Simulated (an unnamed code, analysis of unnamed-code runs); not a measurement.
# BN (F-43m): Ca_B, q = −1

How does the lattice of BN (F-43m) respond to Ca_B at charge −1, and which states lie at the filling edge? The model is a cell of 64 host atoms with 1 B taken out and 1 Ca put in.

Calculated with the unnamed code; plane-wave PAW DFT, r2SCAN; relaxation and single points of a defect supercell at fixed charge in a uniform background.

### 1. Starting point

The cell holds 64 atoms: 31 B, 32 N and 1 Ca. Its edges and angles: a = 7.219 Å, b = 7.219 Å, c = 7.219 Å, α = 90.0°, β = 90.0°, γ = 90.0°. It derives from BN (space group F-43m). Nearest the centre at fractional (0.500, 0.500, 0.500): Ca57 at 0.00 Å, N46 at 1.56 Å, N53 at 1.56 Å, N8 at 1.56 Å, N31 at 1.56 Å, B19 at 2.55 Å, B60 at 2.55 Å, B42 at 2.55 Å. The cell carries charge −1.

Structure file:

```xyz
64
Lattice="7.2195 0.0000 0.0000 0.0000 0.0000 -7.2195 0.0000 7.2195 0.0000" Properties=species:S:1:pos:R:3 pbc="T T T"
B     0.0000    0.0000    0.0000
B     0.0000    1.8049   -1.8049
B     1.8049    1.8049    0.0000
B     1.8049    0.0000   -1.8049
N     0.9024    2.7073   -0.9024
N     0.9024    0.9024   -2.7073
N     2.7073    0.9024   -0.9024
N     2.7073    2.7073   -2.7073
B     0.0000    3.6097    0.0000
B     0.0000    5.4146   -1.8049
B     1.8049    5.4146    0.0000
B     1.8049    3.6097   -1.8049
N     0.9024    6.3170   -0.9024
N     0.9024    4.5122   -2.7073
N     2.7073    4.5122   -0.9024
N     2.7073    6.3170   -2.7073
B     0.0000    0.0000   -3.6097
B     0.0000    1.8049   -5.4146
B     1.8049    1.8049   -3.6097
B     1.8049    0.0000   -5.4146
N     0.9024    2.7073   -4.5122
N     0.9024    0.9024   -6.3170
N     2.7073    0.9024   -4.5122
N     2.7073    2.7073   -6.3170
B     0.0000    3.6097   -3.6097
B     0.0000    5.4146   -5.4146
B     1.8049    5.4146   -3.6097
B     1.8049    3.6097   -5.4146
N     0.9024    6.3170   -4.5122
N     0.9024    4.5122   -6.3170
N     2.7073    4.5122   -4.5122
N     2.7073    6.3170   -6.3170
B     3.6097    0.0000    0.0000
B     3.6097    1.8049   -1.8049
B     5.4146    1.8049    0.0000
B     5.4146    0.0000   -1.8049
N     4.5122    2.7073   -0.9024
N     4.5122    0.9024   -2.7073
N     6.3170    0.9024   -0.9024
N     6.3170    2.7073   -2.7073
B     3.6097    3.6097    0.0000
B     3.6097    5.4146   -1.8049
B     5.4146    5.4146    0.0000
B     5.4146    3.6097   -1.8049
N     4.5122    6.3170   -0.9024
N     4.5122    4.5122   -2.7073
N     6.3170    4.5122   -0.9024
N     6.3170    6.3170   -2.7073
B     3.6097    0.0000   -3.6097
B     3.6097    1.8049   -5.4146
B     5.4146    1.8049   -3.6097
B     5.4146    0.0000   -5.4146
N     4.5122    2.7073   -4.5122
N     4.5122    0.9024   -6.3170
N     6.3170    0.9024   -4.5122
N     6.3170    2.7073   -6.3170
Ca    3.6097    3.6097   -3.6097
B     3.6097    5.4146   -5.4146
B     5.4146    5.4146   -3.6097
B     5.4146    3.6097   -5.4146
N     4.5122    6.3170   -4.5122
N     4.5122    4.5122   -6.3170
N     6.3170    4.5122   -4.5122
N     6.3170    6.3170   -6.3170
```

The host's dielectric constants go in as inputs: 4.61 for the electrons alone, 6.79 with the ions, computed on the host (DFPT, PBEsol, on the LDA cell), and a cell off the functional's own equilibrium shifts the ionic part.

The cell's shortest repeat is 7.2 Å.

### 2. Relaxing the atoms, r2SCAN

Each atom starts 0.05 Å or so off its site in a random direction: a symmetric start keeps its symmetry, and would miss off-centre moves and Jahn–Teller distortions. Forces are taken at the zone centre alone. The cell holds 1 electron more than the neutral one, with a uniform background that keeps it neutral on the whole.

Contents of qm1.relax_smeared/input.yaml:

```yaml
crystal:
  lattice:
    - [7.21946078, 0.0, 0.0]
    - [0.0, 0.0, -7.21946078]
    - [0.0, 7.21946078, 0.0]
  atoms:
    - { symbol: B, position: [0.0, 0.0, 0.0] }
    - { symbol: B, position: [0.0, 0.25, 0.25] }
    - { symbol: B, position: [0.25, 0.0, 0.25] }
    - { symbol: B, position: [0.25, 0.25, 0.0] }
    - { symbol: "N", position: [0.125, 0.125, 0.375] }
    - { symbol: "N", position: [0.125, 0.375, 0.125] }
    - { symbol: "N", position: [0.375, 0.125, 0.125] }
    - { symbol: "N", position: [0.375, 0.375, 0.375] }
    - { symbol: B, position: [0.0, 0.0, 0.5] }
    - { symbol: B, position: [0.0, 0.25, 0.75] }
    - { symbol: B, position: [0.25, 0.0, 0.75] }
    - { symbol: B, position: [0.25, 0.25, 0.5] }
    - { symbol: "N", position: [0.125, 0.125, 0.875] }
    - { symbol: "N", position: [0.125, 0.375, 0.625] }
    - { symbol: "N", position: [0.375, 0.125, 0.625] }
    - { symbol: "N", position: [0.375, 0.375, 0.875] }
    - { symbol: B, position: [0.0, 0.5, 0.0] }
    - { symbol: B, position: [0.0, 0.75, 0.25] }
    - { symbol: B, position: [0.25, 0.5, 0.25] }
    - { symbol: B, position: [0.25, 0.75, 0.0] }
    - { symbol: "N", position: [0.125, 0.625, 0.375] }
    - { symbol: "N", position: [0.125, 0.875, 0.125] }
    - { symbol: "N", position: [0.375, 0.625, 0.125] }
    - { symbol: "N", position: [0.375, 0.875, 0.375] }
    - { symbol: B, position: [0.0, 0.5, 0.5] }
    - { symbol: B, position: [0.0, 0.75, 0.75] }
    - { symbol: B, position: [0.25, 0.5, 0.75] }
    - { symbol: B, position: [0.25, 0.75, 0.5] }
    - { symbol: "N", position: [0.125, 0.625, 0.875] }
    - { symbol: "N", position: [0.125, 0.875, 0.625] }
    - { symbol: "N", position: [0.375, 0.625, 0.625] }
    - { symbol: "N", position: [0.375, 0.875, 0.875] }
    - { symbol: B, position: [0.5, 0.0, 0.0] }
    - { symbol: B, position: [0.5, 0.25, 0.25] }
    - { symbol: B, position: [0.75, 0.0, 0.25] }
    - { symbol: B, position: [0.75, 0.25, 0.0] }
    - { symbol: "N", position: [0.625, 0.125, 0.375] }
    - { symbol: "N", position: [0.625, 0.375, 0.125] }
    - { symbol: "N", position: [0.875, 0.125, 0.125] }
    - { symbol: "N", position: [0.875, 0.375, 0.375] }
    - { symbol: B, position: [0.5, 0.0, 0.5] }
    - { symbol: B, position: [0.5, 0.25, 0.75] }
    - { symbol: B, position: [0.75, 0.0, 0.75] }
    - { symbol: B, position: [0.75, 0.25, 0.5] }
    - { symbol: "N", position: [0.625, 0.125, 0.875] }
    - { symbol: "N", position: [0.625, 0.375, 0.625] }
    - { symbol: "N", position: [0.875, 0.125, 0.625] }
    - { symbol: "N", position: [0.875, 0.375, 0.875] }
    - { symbol: B, position: [0.5, 0.5, 0.0] }
    - { symbol: B, position: [0.5, 0.75, 0.25] }
    - { symbol: B, position: [0.75, 0.5, 0.25] }
    - { symbol: B, position: [0.75, 0.75, 0.0] }
    - { symbol: "N", position: [0.625, 0.625, 0.375] }
    - { symbol: "N", position: [0.625, 0.875, 0.125] }
    - { symbol: "N", position: [0.875, 0.625, 0.125] }
    - { symbol: "N", position: [0.875, 0.875, 0.375] }
    - { symbol: Ca, position: [0.5, 0.5, 0.5] }
    - { symbol: B, position: [0.5, 0.75, 0.75] }
    - { symbol: B, position: [0.75, 0.5, 0.75] }
    - { symbol: B, position: [0.75, 0.75, 0.5] }
    - { symbol: "N", position: [0.625, 0.625, 0.875] }
    - { symbol: "N", position: [0.625, 0.875, 0.625] }
    - { symbol: "N", position: [0.875, 0.625, 0.625] }
    - { symbol: "N", position: [0.875, 0.875, 0.875] }
  host:
    repeats: [2, 2, 2]
    atoms:
      - { symbol: B, position: [0.0, 0.0, 0.0] }
      - { symbol: B, position: [0.0, 0.5, 0.5] }
      # ... 6 more atoms of the perfect host
total_charge: -1
basis:
  ecutwfc: 500
  xc_grid: 2
hamiltonian:
  xc: r2scan
kpoints:
  mp_grid: { grid: [1, 1, 1] }
scf:
  occupations: { method: fermi_dirac, width: 0.01 }
  max_iter: 100
output:
  forces: true
  charged_corrections:
    epsilon: 4.61
    static_epsilon: 6.79
    defect_position: [0.5, 0.5, 0.5]
relax:
  f_tol: 0.01
  max_steps: 80
  random_displacement: { amplitude: 0.05, seed: 5458 }
checkpoint:
  write: "../qm1.relax_smeared.run"
  compress: false
  write_wavefunctions: true
  write_every: 100000
```

The run is started by

```console
dft run input.yaml --threads 4 --pin off --max-ram 8478MiB --backend cpu --events-out ev --progress --plain --runs-dir out
```

Numbers of over 12 decimals in the logs are rounded to 6 here.

The log of the run:

```text
[... repeated set-up lines and file paths are left out, and long positions are rounded to six places ...]
Engine: dft, aarch64-unknown-linux-gnu
Pseudopotentials: kind: paw
Pseudopotential: B, paw, valence charge 3, recommended cutoff 500 eV (meta_gga), B.paw
Pseudopotential: N, paw, valence charge 5, recommended cutoff 500 eV (meta_gga), N.paw
Pseudopotential: Ca, paw, valence charge 10, recommended cutoff 500 eV (meta_gga), Ca.paw
Functional definition: r2SCAN
  parameter k0 = 0.174
  parameter k1 = 0.065
  parameter a1 = 4.9479
  exchange = r2scan_x(k0 = k0, k1 = k1, a1 = a1)
  correlation = r2scan_c
Crystal: 64 atoms, lattice volume = 376.283 Å³
Basis set: ecut = 500 eV, 9627 PW (Γ), exchange–correlation on 108×108×108 points (8 copies of the dense FFT grid, shifted against one another)
Bands: 196, of which v1, the nominal top of the filled ones, is band 132 counted from 1 (131 counted from 0)
Symmetry: 1 space group operations
k-points: 1
Non-local potential: B, projectors of the file, l = 0: 2, l = 1: 2, l = 2: 1
Non-local potential: N, projectors of the file, l = 0: 2, l = 1: 2, l = 2: 1
Non-local potential: Ca, projectors of the file, l = 0: 3, l = 1: 2, l = 2: 2
PAW form: soft (Blöchl's): semilocal exchange-correlation on the pseudo side does not see the compensation charge
PAW frozen core: B, regenerated for the run's functional (the file was generated under x = pbe(κ = 0.804, μ = 0.219515), c = pbe(β = 0.066725))
PAW frozen core: N, regenerated for the run's functional (the file was generated under x = pbe(κ = 0.804, μ = 0.219515), c = pbe(β = 0.066725))
PAW frozen core: Ca, regenerated for the run's functional (the file was generated under x = pbe(κ = 0.804, μ = 0.219515), c = pbe(β = 0.066725))
PAW one-centre angular grid: B, 302 points (default); XC on 160 Gauss nodes
PAW one-centre angular grid: N, 302 points (default); XC on 160 Gauss nodes
PAW one-centre angular grid: Ca, 302 points (default); XC on 160 Gauss nodes
Initial density: superposition of atomic densities (neutral atoms scaled as one to the charged cell's electrons: chi_scale 0, normalization atom), corrected by the library's trained network
Initial wavefunctions: pseudopotential atomic-orbital guess
Functional: x = r2scan, c = r2scan; τ floored in thin density (d = 2e-4 eV/Å³)
SCF iter   1: F=—  HF=-19024.247327 eV  |F-HF|=—  |Δ(HF+E_count)|=         —  Δρ=1.82e-2  dr2=1.88e0  dr2_τ=1.15e1  ethr=1.77e-3  ⟨swp⟩=7.0  Hψ=796  notcnv=0  defer=53
preconditioner: auto → Resta (q_TF=auto, 2.572 Å⁻¹)  ε∞=3.7  [insulator: Δε(μ)=2.601 eV  Ē_g=18.878 eV  σ=0.010 eV  W_gap=1.00  n_scr=92 (ndim 8)  ℏωp=31.0 eV  f_vac=0.000  D(μ)=0.00/eV (n_scr^D=0)  ε∞_Penn≈3.7]
SCF iter   2: F=—  HF=-19027.192421 eV  |F-HF|=—  |Δ(HF+E_count)|=    2.95e0  Δρ=1.04e-2  dr2=2.58e-1  dr2_τ=4.79e-2  ethr=7.10e-4  ⟨swp⟩=3.0  Hψ=376  notcnv=0  defer=55
SCF iter   3: F=—  HF=-19027.169845 eV  |F-HF|=—  |Δ(HF+E_count)|=   2.26e-2  Δρ=4.78e-3  dr2=4.75e-2  dr2_τ=3.87e-3  ethr=9.79e-5  ⟨swp⟩=2.0  Hψ=248  notcnv=0  defer=55
SCF iter   4: F=—  HF=-19027.171204 eV  |F-HF|=—  |Δ(HF+E_count)|=   1.36e-3  Δρ=7.86e-4  dr2=1.60e-3  dr2_τ=4.47e-4  ethr=1.80e-5  ⟨swp⟩=3.0  Hψ=255  notcnv=0  defer=55
SCF iter   5: F=—  HF=-19027.172548 eV  |F-HF|=—  |Δ(HF+E_count)|=   1.34e-3  Δρ=2.10e-4  dr2=9.15e-5  dr2_τ=1.79e-5  ethr=6.07e-7  ⟨swp⟩=2.0  Hψ=328  notcnv=0  defer=55
SCF iter   6: F=—  HF=-19027.172584 eV  |F-HF|=—  |Δ(HF+E_count)|=   3.61e-5  Δρ=5.79e-5  dr2=9.99e-6  dr2_τ=1.98e-6  ethr=3.47e-8  ⟨swp⟩=2.0  Hψ=272  notcnv=0  defer=55
SCF iter   7: F=-19027.172585 eV  HF=-19027.172585 eV  |F-HF|=3.25e-7  |Δ(HF+E_count)|=   1.11e-6  Δρ=1.53e-5  dr2=7.32e-7  dr2_τ=1.50e-7  ethr=9.47e-10  ⟨swp⟩=5.0  Hψ=594  notcnv=0
SCF 1 converged in 7 iterations: F = -19027.172585 eV  dr2 = 7.32e-7
  greatest PAW one-centre occupation: 0.996 electrons in one spin orbital (limit 2), on the Ca atom at site 56 (counted from 0), in its partial waves of l = 0
relax step   1: F+E_penalty+E_count = -19027.17258497 eV  Δ(F+E_penalty+E_count) = +0.000e0 eV  max|allowed force component| = 1.788e1 eV/Å  Δτ_max = 0.0000 Å  (7 SCF iters, dr2 threshold 2.50e-6 eV, accepted)
[... the SCF cycles and remarks between the steps are left out from here to the last step ...]
relax step   2: F+E_penalty+E_count = -19041.86288480 eV  Δ(F+E_penalty+E_count) = -1.469e1 eV  max|allowed force component| = 8.664e0 eV/Å  Δτ_max = 0.1956 Å  (6 SCF iters, dr2 threshold 1.00e-4 eV, accepted)
relax step   3: F+E_penalty+E_count = -19047.07768302 eV  Δ(F+E_penalty+E_count) = -5.215e0 eV  max|allowed force component| = 1.514e0 eV/Å  Δτ_max = 0.2000 Å  (6 SCF iters, dr2 threshold 1.00e-4 eV, accepted)
relax step   4: F+E_penalty+E_count = -19047.30488233 eV  Δ(F+E_penalty+E_count) = -2.272e-1 eV  max|allowed force component| = 6.980e-2 eV/Å  Δτ_max = 0.0504 Å  (5 SCF iters, dr2 threshold 1.00e-4 eV, accepted)
relax step   5: F+E_penalty+E_count = -19047.30615212 eV  Δ(F+E_penalty+E_count) = -1.270e-3 eV  max|allowed force component| = 2.779e-3 eV/Å  Δτ_max = 0.0043 Å  (4 SCF iters, dr2 threshold 3.04e-7 eV, accepted)
iter 1 solved again at ethr=7.82e-11 eV; its pass at ethr=3.10e-3 eV (dr2=2.07e-7 eV) is discarded
SCF iter   1: F=—  HF=-19047.306152 eV  |F-HF|=—  |Δ(HF+E_count)|=         —  Δρ=1.00e-5  dr2=2.06e-7  dr2_τ=4.14e-8  ethr=7.82e-11  ⟨swp⟩=1.0  Hψ=546  notcnv=0  defer=59
SCF iter   2: F=-19047.306152 eV  HF=-19047.306152 eV  |F-HF|=2.44e-8  |Δ(HF+E_count)|=   3.82e-8  Δρ=5.45e-6  dr2=6.14e-8  dr2_τ=6.23e-9  ethr=3.79e-11  ⟨swp⟩=2.0  Hψ=599  notcnv=0
SCF 6 converged in 2 iterations: F = -19047.306152 eV  dr2 = 6.14e-8
relax step   6: F+E_penalty+E_count = -19047.30615215 eV  Δ(F+E_penalty+E_count) = -2.985e-8 eV  max|allowed force component| = 2.770e-3 eV/Å  Δτ_max = 0.0000 Å  (2 SCF iters, accepted)
NSCF: frozen V_eff on 1 k-points
the band table was solved once a step of the walk had ended and its energy, with any forces and stress, was formed, with the checks that follow a solve (1006 applications of the Hamiltonian). They found nothing against the state; [...]
iter 1 solved again at ethr=2.33e-11 eV; its pass at ethr=3.10e-3 eV (dr2=6.14e-8 eV) is discarded
SCF iter   1: F=—  HF=-19047.306152 eV  |F-HF|=—  |Δ(HF+E_count)|=         —  Δρ=5.45e-6  dr2=6.14e-8  dr2_τ=6.23e-9  ethr=2.33e-11  ⟨swp⟩=1.0  Hψ=546  notcnv=0
SCF iter   2: F=-19047.306152 eV  HF=-19047.306152 eV  |F-HF|=9.71e-9  |Δ(HF+E_count)|=   1.89e-8  Δρ=3.29e-6  dr2=2.33e-8  dr2_τ=1.94e-9  ethr=2.32e-11  ⟨swp⟩=3.0  Hψ=464  notcnv=0
SCF 7 converged in 2 iterations: F = -19047.306152 eV  dr2 = 2.33e-8
NSCF: frozen V_eff on 1 k-points
the band table was solved once a step of the walk had ended and its energy, with any forces and stress, was formed, with the checks that follow a solve (730 applications of the Hamiltonian). They found nothing against the state; [...]
SCF converged after 2 iterations
Free energy (F): -19047.306152 eV
Harris-Foulkes:  -19047.306152 eV  (|F-HF|=9.71e-9)
Internal energy: -19047.306152 eV  (E = F + TS)
E sigma→0 (E₀):  -19047.306152 eV
Fermi energy:    14.325081 eV
--- Per-component energies (eV) ---
  E_band       = 757.581751
  E_kinetic    = 6287.477482
  E_local      = -6077.793917  (includes V_loc(G=0)·N_el)
  E_nonlocal   = 1855.062303
  E_hartree    = 1775.812990
  E_xc         = -3088.956008
  E_vxc        = -4283.789465  (∫ρ·V_xc dr)
  E_paw        = -7496.780020  (= ΣΔE_a)
  E_vpaw       = -810.574963  (= ΣTr[D̂ρ^β])
  E_aug_tail   = 0.000570  (compensation charges beyond the density's cutoff)
  E_vtau       = 235.573589  (kinetic-family band-sum trace: ∫τ·v_τ [+ j·A + Jᵃ·Aᵃ] dr)
  E_ewald      = -12300.391117
  E_core_change = -1.738436  (= ΣΔE_core)
  E_smearing   = -0.000000  (= −TS)
  E_closure    = -0.000000  (closes the sum)
  E_deformation_potential = -21.663897  (in the stress; not in F)
  Σ components = -19047.306152   (vs F -19047.306152, Δ=0.00e0)
--- Forces (eV/Å), atoms counted from 1 ---
  atom   1  B      0.00020119     0.00001558    -0.00013746
  atom   2  B      0.00058069    -0.00056962     0.00053317
  [... 5 atoms left out ...]
  atom   8  N      0.00020476     0.00143565    -0.00011171
  [... 3 atoms left out ...]
  atom  12  B     -0.00049343     0.00211799     0.00064133
  [... 6 atoms left out ...]
  atom  19  B     -0.00033573    -0.00074112    -0.00230912
  [... 7 atoms left out ...]
  atom  27  B     -0.00042068     0.00055596     0.00194969
  [... 3 atoms left out ...]
  atom  31  N     -0.00050444    -0.00047535     0.00100373
  [... 10 atoms left out ...]
  atom  42  B     -0.00214024     0.00051076     0.00051850
  [... 3 atoms left out ...]
  atom  46  N     -0.00064456    -0.00026784     0.00015945
  [... 6 atoms left out ...]
  atom  53  N      0.00042262     0.00013593     0.00018748
  [... 3 atoms left out ...]
  atom  57  Ca     0.00111552    -0.00007363    -0.00167491
  [... 2 atoms left out ...]
  atom  60  B      0.00024918     0.00211033    -0.00026437
  [... 4 atoms left out ...]
  max |Σ_I F_I| component: 3.30e-3 eV/Å
--- Charged-cell corrections in eV (Makov–Payne, q = -1.000 e, ε = 6.790) ---
  F (periodic)     = -19047.306152  (uncorrected; the corrections below are reported, never added to it)
  E_corr1          = +0.416727  (monopole, q²α_M/2εL)
  F Makov-Payne    = -19046.889425  (F + E_corr1; no measured alignment; for a localised charge, not one spread in a band: unchecked)
  no potential alignment in this run, which stands beside a crystal: run the host's input off dft write-host-input, and read the two finished runs by dft place-levels (neither reads a slab, a wire or a sheet, whose cell leaves a vacuum)
--- Band table (eV) ---
  k-point 0: bands = ["-26.1169", "-9.9195", "-8.5560", "-8.5557", [... 188 left out ...] "24.5743", "24.5745", "24.5746", "25.0822"]
--- Relaxed structure (6 steps of the walk, 6 accepted, 0 SCFs on fresh bases) ---
  F+E_penalty+E_count = -19047.30615215 eV   max|allowed force component| = 2.770e-3 eV/Å
  atoms:
    - { symbol: B, position: [0.001107, 0.000367, 0.000952] }
    - { symbol: B, position: [-0.000625, 0.249732, 0.250313] }
    [... 5 atoms left out ...]
    - { symbol: N, position: [0.345573, 0.344835, 0.345405] }
    [... 3 atoms left out ...]
    - { symbol: B, position: [0.245867, 0.245128, 0.494035] }
    [... 6 atoms left out ...]
    - { symbol: B, position: [0.245864, 0.493459, 0.245706] }
    [... 7 atoms left out ...]
    - { symbol: B, position: [0.245873, 0.507279, 0.756186] }
    [... 3 atoms left out ...]
    - { symbol: N, position: [0.345593, 0.655892, 0.656467] }
    [... 10 atoms left out ...]
    - { symbol: B, position: [0.508018, 0.245134, 0.756187] }
    [... 3 atoms left out ...]
    - { symbol: N, position: [0.656630, 0.344853, 0.656468] }
    [... 6 atoms left out ...]
    - { symbol: N, position: [0.656610, 0.655875, 0.345447] }
    [... 3 atoms left out ...]
    - { symbol: Ca, position: [0.501076, 0.500334, 0.500948] }
    [... 2 atoms left out ...]
    - { symbol: B, position: [0.756338, 0.755599, 0.494049] }
    [... 4 atoms left out ...]
```

It took 40 s on 4 threads of Arm Neoverse V2, shared host; peak memory 0.68 GiB.

Step by step:

```csv
step,energy less that of the first step (eV),largest force component (eV/Å)
1,0.0000,17.8793
2,-14.6903,8.6639
3,-19.9051,1.5138
4,-20.1323,0.0698
5,-20.1336,0.0028
6,-20.1336,0.0028
```

The atoms that moved most (Å, from the sites as typed, ahead of the random displacement, the mean shift of all atoms taken out):

```csv
atom,dx,dy,dz,length
N8,-0.220,-0.221,0.220,0.382
N46,0.220,0.220,0.220,0.382
N31,-0.220,0.220,-0.220,0.382
N53,0.220,-0.220,-0.220,0.381
B12,-0.038,-0.050,0.038,0.073
B19,-0.038,-0.038,0.050,0.073
B34,-0.050,-0.038,0.038,0.073
B44,0.038,0.050,0.038,0.073
```

The largest force component ends at 0.0028 eV/Å, within the tolerance of 0.01 eV/Å. The energy fell by 20.13 eV, counted from the randomly displaced start.

Neighbours of Ca57 at the end:

```csv
atom,distance (Å)
N8,1.945
N46,1.945
N31,1.945
N53,1.945
B12,2.606
B42,2.606
B27,2.606
B34,2.606
B19,2.606
B44,2.606
B28,2.606
B51,2.607
B50,2.607
B59,2.607
B58,2.607
B60,2.607
```

(Part 1 of 2 ends here.)

[Logs are printed without paths, hosts, clocks, repeated set-up lines and the standing remarks that a program may print on its own settings, such as how far it seeks lower states.]

[Hosts, paths, dates, database ids (printed as entryN), source tags and the programs' standing remarks are cut or masked in the printed files.]

[A defect's name tells the site on which it was built; relaxed atoms can leave that site.]

[For some hosts the program warned that the k-mesh of the response run may be too coarse for force constants and the static dielectric constant; such warnings are not shown here.]
